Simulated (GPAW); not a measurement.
Computed results, one entry a study.

## How the form of the self-energy moves the gap of SrAlSiH (P3m1)

The structure is trigonal, space group P3m1 (No. 156). The conventional cell has a = 4.229 Å, b = 4.229 Å, c = 4.965 Å, α = 90.00°, β = 90.00°, γ = 120.00°. Nearest to Sr lie 3 H at 2.50 Å and 3 Si at 3.29 Å. Nearest to Al lie 1 H at 1.75 Å and 3 Si at 2.49 Å. Si has 3 Al at 2.49 Å and 3 Sr at 3.29 Å and 3 H at 3.30 Å nearest. Nearest to H lie 1 Al at 1.75 Å and 3 Sr at 2.50 Å. Farther neighbours are not listed.

```yaml
method: DFT, LDA, plane waves, PAW (and 1 further level or step)
program: GPAW 26.7.0
settings_of_one_run: cutoff 600 eV, GPAW PAW setups 1.2.1 data release, 3×3×2 k-mesh, nbands 101
cost: 3 runs, 91 s in all on 4 MPI ranks of Intel Xeon Platinum 8559C (Emerald Rapids), shared host (the runs of this entry)
notes: The cell and positions are those that the Materials Project relaxed with its own functionals (PBE, PBE+U or r2SCAN), kept fixed. Limits: no spin-orbit coupling. Bands and cutoff are finite, so the gap is not at the basis limit. The miss can reach some tenths of an eV and take either sign; the mesh is an error of its own. The 3×3×2 mesh is coarse for this cell, which bears on the long-range parts of exchange and screening. Mesh or cutoff lie under what a gap needs, so these runs test behaviour and cost; their gaps are not to be quoted.
g0w0_godby_needs_plasmon_pole: 1.464 eV
g0w0_with_ralda_vertex: 1.447 eV
known_limits: not at the basis limit; no spin-orbit coupling; coarse k mesh
```

G0W0 with rALDA vertex: −0.018 eV against G0W0, Godby-Needs plasmon pole, at other bands or cutoff, so not like for like. With the rALDA kernel as a vertex the gap is 1.41 eV (in the polarisability), 1.56 eV (in the self-energy) and 1.50 eV (in both), against 1.46 eV without.

[Paths, hosts, dates, memory and timing lines, banners, echoed tables and standing remarks are left out of the program output.]

[Logs are printed without paths, hosts, clocks, repeated set-up lines and the standing remarks that a program may print on its own settings, such as how far it seeks lower states.]

[Runs of the session that timed out or met a known fault of the program may be left out.]

[Hosts, paths, dates, database ids (printed as entryN), source tags and the programs' standing remarks are cut or masked in the printed files.]
